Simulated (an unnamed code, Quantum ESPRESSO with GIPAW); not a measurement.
# CH2O3: from the crystal structure to its NMR spectrum, part 2 of 2

Aim: the magnetic shielding tensor of every site in CH2O3 and the field gradients at its nuclei.

Quantum ESPRESSO with GIPAW; PBEsol.

So far. Step 3 (Shieldings): In this run the largest span is that of O(2) (site symmetry m2m), with principal values -45.6, 51.4 and 175.1 ppm. On O(2) the middle shielded direction lies along its short bond to C.

## Step 4: Field gradients

Level of this step: DFT, PBEsol, plane-wave PAW, default files, scalar-relativistic, field gradients (unnamed code).

2H and 17O have a quadrupole moment, which couples to the field gradient and broadens the lines. The gradient is a property of the ground-state density and needs no response; it is taken from a second code that counts the whole PAW charge. C_Q = eQV_zz/h, with Q = 0.00285783 barn for 2H, -0.02558 barn for 17O.

This step: DFT, PBEsol, plane-wave PAW, default files (PAW set soft_2), scalar-relativistic, field gradients (unnamed code), on the same atoms.

input.yaml

```yaml
crystal:
  lattice:
    - [2.93265474, -3.13985607, 0.0]
    - [2.93265474, 3.13985607, 0.0]
    - [0.0, 0.0, 6.55009852]
  atoms:
    - { symbol: O, position: [0.7634405336, 0.2365594664, 0.5837790391] }
    - { symbol: O, position: [0.7634405336, 0.2365594664, 0.9162209609] }
    - { symbol: O, position: [0.2365594664, 0.7634405336, 0.0837790391] }
    - { symbol: O, position: [0.2365594664, 0.7634405336, 0.4162209609] }
    - { symbol: O, position: [0.4485010326, 0.5514989674, 0.75] }
    - { symbol: O, position: [0.5514989674, 0.4485010326, 0.25] }
    - { symbol: C, position: [0.6504172524, 0.3495827476, 0.75] }
    - { symbol: C, position: [0.3495827476, 0.6504172524, 0.25] }
    - { symbol: H, position: [0.669999782, 0.330000218, 0.4534742943] }
    - { symbol: H, position: [0.669999782, 0.330000218, 0.0465257057] }
    - { symbol: H, position: [0.330000218, 0.669999782, 0.9534742943] }
    - { symbol: H, position: [0.330000218, 0.669999782, 0.5465257057] }
kpoints:
  mp_grid: { grid: [4, 4, 3] }
scf:
  occupations: { method: fixed }
hamiltonian:
  xc: pbesol
  pseudopotentials: { kind: paw, frozen_core: stored }
output:
  forces: false
  stress: false
  efg: { quadrupole_moments_barn: { O: -0.02558, H: 0.00285783 } }
  write_density: true
  write_potential: true
  elf: true
  volumetric_format: npy
```

Command:

```sh
$ dft run input.yaml --threads 4 --pin off --max-ram 8192MiB --backend cpu --events-out ev --progress --plain --runs-dir out
```

The program printed:

```text
[... set-up, SCF cycles and energies left out ...]
--- PAW observables at the nuclei: V_zz in 10²¹ V/m², potentials from the cell's mean, atoms counted from 1 ---
  atom   1  O  V_zz =   +13.377969   η = 0.1591   by run symmetry: allowed   C_q = -8.2746 MHz
  atom   2  O  V_zz =   +13.377969   η = 0.1591   by run symmetry: allowed   C_q = -8.2746 MHz
  atom   3  O  V_zz =   +13.377969   η = 0.1591   by run symmetry: allowed   C_q = -8.2746 MHz
  atom   4  O  V_zz =   +13.377969   η = 0.1591   by run symmetry: allowed   C_q = -8.2746 MHz
  atom   5  O  V_zz =   +11.515398   η = 0.4798   by run symmetry: allowed   C_q = -7.1225 MHz
  atom   6  O  V_zz =   +11.515398   η = 0.4798   by run symmetry: allowed   C_q = -7.1225 MHz
  atom   7  C  V_zz =    +2.060906   η = 0.0693   by run symmetry: allowed
  atom   8  C  V_zz =    +2.060906   η = 0.0693   by run symmetry: allowed
  atom   9  H  V_zz =    +1.946237   η = 0.2040   by run symmetry: allowed   C_q = +0.1345 MHz
  atom  10  H  V_zz =    +1.946237   η = 0.2040   by run symmetry: allowed   C_q = +0.1345 MHz
  atom  11  H  V_zz =    +1.946237   η = 0.2040   by run symmetry: allowed   C_q = +0.1345 MHz
  atom  12  H  V_zz =    +1.946237   η = 0.2040   by run symmetry: allowed   C_q = +0.1345 MHz
--- Band table (eV; the first three rows and the last of 14) ---
  k-point 0: bands = ["-22.5258", "-22.0403", "-19.7835", "-19.4602", "-19.2690", "-18.7962", "-10.4558", "-9.6397", "-7.5360", "-6.9092", "-6.8262", "-6.0542", "-5.4680", "-5.3436", "-5.1912", "-3.3213", "-3.1671", "-2.1916", "-2.0609", "-1.9834", "-1.5192", "-1.2952", "-1.1336", "-0.6502", "5.6408", "5.8903", "6.2267", "8.5562", "10.3895", "10.5285", "11.6257", "11.8854", "11.9187", "12.6363", "12.7695", "13.1342"]
  k-point 1: bands = ["-22.4165", "-22.1749", "-19.7710", "-19.6010", "-19.0605", "-18.8331", "-10.2214", "-9.7925", "-7.8765", "-7.8216", "-6.0094", "-5.8551", "-5.3011", "-5.2243", "-4.8676", "-3.8266", "-2.6626", "-2.2424", "-2.1151", "-2.1003", "-1.4315", "-1.3268", "-1.1566", "-1.0557", "5.7851", "6.0784", "6.4815", "7.7009", "10.8737", "10.8814", "11.8284", "11.8641", "11.8664", "12.1129", "13.0413", "13.0937"]
  k-point 2: bands = ["-22.4925", "-22.0484", "-19.7467", "-19.4926", "-19.2968", "-18.8053", "-10.4420", "-9.6477", "-7.5833", "-6.9345", "-6.7836", "-6.0319", "-5.5094", "-5.4639", "-5.2501", "-3.2857", "-3.2326", "-2.4021", "-1.8878", "-1.8646", "-1.3572", "-1.3167", "-1.2949", "-0.4966", "5.5762", "6.1986", "6.6968", "8.9628", "10.0975", "10.4948", "10.8437", "11.6943", "12.0104", "12.4197", "12.9395", "13.4590"]
  k-point 13: bands = ["-22.3200", "-22.1455", "-19.7707", "-19.6928", "-19.0788", "-18.8651", "-10.2182", "-9.8188", "-7.8767", "-7.7621", "-5.9687", "-5.9641", "-5.7854", "-5.6025", "-5.1183", "-4.0949", "-2.6167", "-2.2985", "-1.9319", "-1.3657", "-1.3618", "-1.1223", "-1.0445", "-0.9019", "5.8621", "6.2172", "9.0570", "9.4059", "10.1883", "10.8907", "11.1073", "11.2070", "11.5586", "11.5841", "12.0425", "12.0965"]

[the lines on potentials at the nuclei are left out]
```

Run time: 2.3 s. Hardware: 4 threads of Arm Neoverse N1, shared host; peak memory 0.41 GiB.

Among nuclei of half-integer spin the second-order effect is largest for 17O on O(1) (spin 5/2, C_Q -8.27 MHz): at 9.4 T it moves the centre of gravity of the MAS line by -141 ppm from δ_iso, and by a quarter of that at twice the field, by δ_Q = −(3/40)(C_Q/ν0)²(1 + η²/3)[I(I+1) − 3/4]/[I²(2I−1)²] × 10⁶ ppm with ν0 = 54.3 MHz.

## Step 5: Sites, surroundings and shifts

Spectra are read against a reference compound, and shifts rise as shieldings fall. A slope other than one corrects for the functional's tendency to overstate or understate differences of shielding. For ¹H and ⁷Li, with little paramagnetic shielding, slope and scatter come mostly from geometry, vibration and the shape term.

Shifts follow from reference lines fitted to measured solids with this functional and these files. 13C: δ = (162.2 − σ), zero at TMS, fitted to 6 measured values, from C, KHCO3, Li2CO3, MgCO3, Na2CO3 and SiC, with a scatter of 0.77 ppm r.m.s., on σ without the shape term; 1H: δ = (29.71 − σ) / 1.204, zero at TMS, fitted to 11 measured values, from Ca(BH4)2, Ca(OH)2, CsH2PO4, LiBH4, LiH, MgH2, NaH, NaOH and NH4H2PO4, with a scatter of 0.61 ppm r.m.s., with σ taken with the shape term of a sphere (6.1 ppm here). Kinds of site that fitted badly were split off after the misses were seen, so the scatter is that of the points kept.

Covalently bonded atoms count as neighbours within 1.18 times the sum of their radii. Otherwise a cation's neighbours lie within 1.2 times its shortest bond (1.3 for large cations, each anion's radius taken off where they differ), and an anion's are the cations that count it.

| site | atom no. | atoms in cell | surroundings | bonds (Å) | δ_iso (ppm) | C_Q (MHz) | η_Q |
| --- | --- | --- | --- | --- | --- | --- | --- |
| O(1) | 1 | 4 | hydroxyl | 1.04 to 1.30 | - | -8.27 | 0.16 |
| O(2) | 5 | 2 | bound to C | 1.268 | - | -7.12 | 0.48 |
| C | 7 | 2 | CO3 | 1.27 to 1.30 | 161.9 | - | - |
| H | 9 | 4 | bound to O, H bond to O at 1.53 Å | 1.036 | 11.92 | 0.134 | 0.20 |

By surroundings the O shieldings are 1-coordinate: 60.3; hydroxyl: 105.7 ppm.

Simulated spectrum, 13C MAS at 40 kHz, 20 T (214.2 MHz), lines broadened by 0.8 ppm; rigid lattice, with dipolar and J couplings left out: a single narrow line at 161.9 ppm.

Simulated spectrum, 1H MAS at 60 kHz, 20 T (851.5 MHz), lines broadened by 0.5 ppm; rigid lattice, with dipolar and J couplings left out: a single narrow line at 11.92 ppm.

## Step 6: Result

Each row names what was changed: the structure as given shows what the relaxation did; another mesh tests the sampling of the zone; another functional shows how far the paramagnetic term hangs on the exchange-correlation form; another cutoff tests the basis.

Changes of σ_iso (ppm) against the run above (PBEsol, cutoffs 55 and 330 Ry, mesh 4×4×3).

| run | f-sum miss | O(1) | O(2) | C | H |
| --- | --- | --- | --- | --- | --- |
| structure as given | 0.0028 | +8.1 | -2.0 | +1.3 | +1.54 |
| mesh 5×5×3 | 0.0031 | -0.0 | -0.0 | +0.0 | -0.00 |
| LDA | 0.0029 | -6.9 | -6.4 | -5.2 | -0.31 |
| cutoffs 45 and 330 Ry (coarse on purpose) | 0.012 | -0.4 | -0.4 | +0.2 | -0.04 |

The largest move is +8.1 ppm, on O(1), from structure as given.

## Step 7: Summary of results

```yaml
13c_shift: 161.9 ppm
1h_shift: 11.92 ppm
2h_size_of_c_q: 0.134 MHz
17o_shielding_without_shape_term: 60.3, 105.7 ppm
17o_size_of_c_q: 7.12, 8.27 MHz
```

What this shows: 13C has one site (CO3), with isotropic shift 161.9 ppm. 1H has one site (bound to O, H bond to O at 1.53 Å), with isotropic shift 11.92 ppm. Going to mesh 5×5×3 changes no isotropic shielding by more than 0.0096 ppm, so the main run is converged in that respect. A higher cutoff was not carried through on these files. The run with cutoffs 45 and 330 Ry is off by 0.21 ppm on C, and by 0.45 ppm at most. The largest change with the functional is 6.9 ppm in absolute shielding; part of that drops out once each functional has its own reference line. Hydrogen's values are less sure: spans of ¹H carry errors of some ppm on PAW files, the bulk susceptibility matters on its narrow scale, and it is treated as a fixed classical nucleus at 0 K. In PBE checks against another PAW code, field gradients made this way came out (cores as stored) 4 to 9 % larger on O (three silicas and corundum) and 6 % smaller on Al (corundum alone). This build of gipaw.x prints that it is not audited and that its numbers are no references by themselves. It also reports spline_ps as false although the input sets it; why was not traced. The field gradients use PAW files made for PBE. pw.x warned of eigenvalues not converged in some cycles of 1 ground-state run, which then met the threshold.

[Banner, clock, file and message-heading lines were taken out of the pw.x and gipaw.x logs.]

[Logs are printed without paths, hosts, clocks, repeated set-up lines and the standing remarks that a program may print on its own settings, such as how far it seeks lower states.]

[Hosts, paths, dates, database ids (printed as entryN), source tags and the programs' standing remarks are cut or masked in the printed files.]

[Where no reference line passes its bar on scatter, no shift is given, so a measured shift of this compound may stand uncompared.]

[This study's Quantum ESPRESSO runs used a patched development version (8.0dev).]
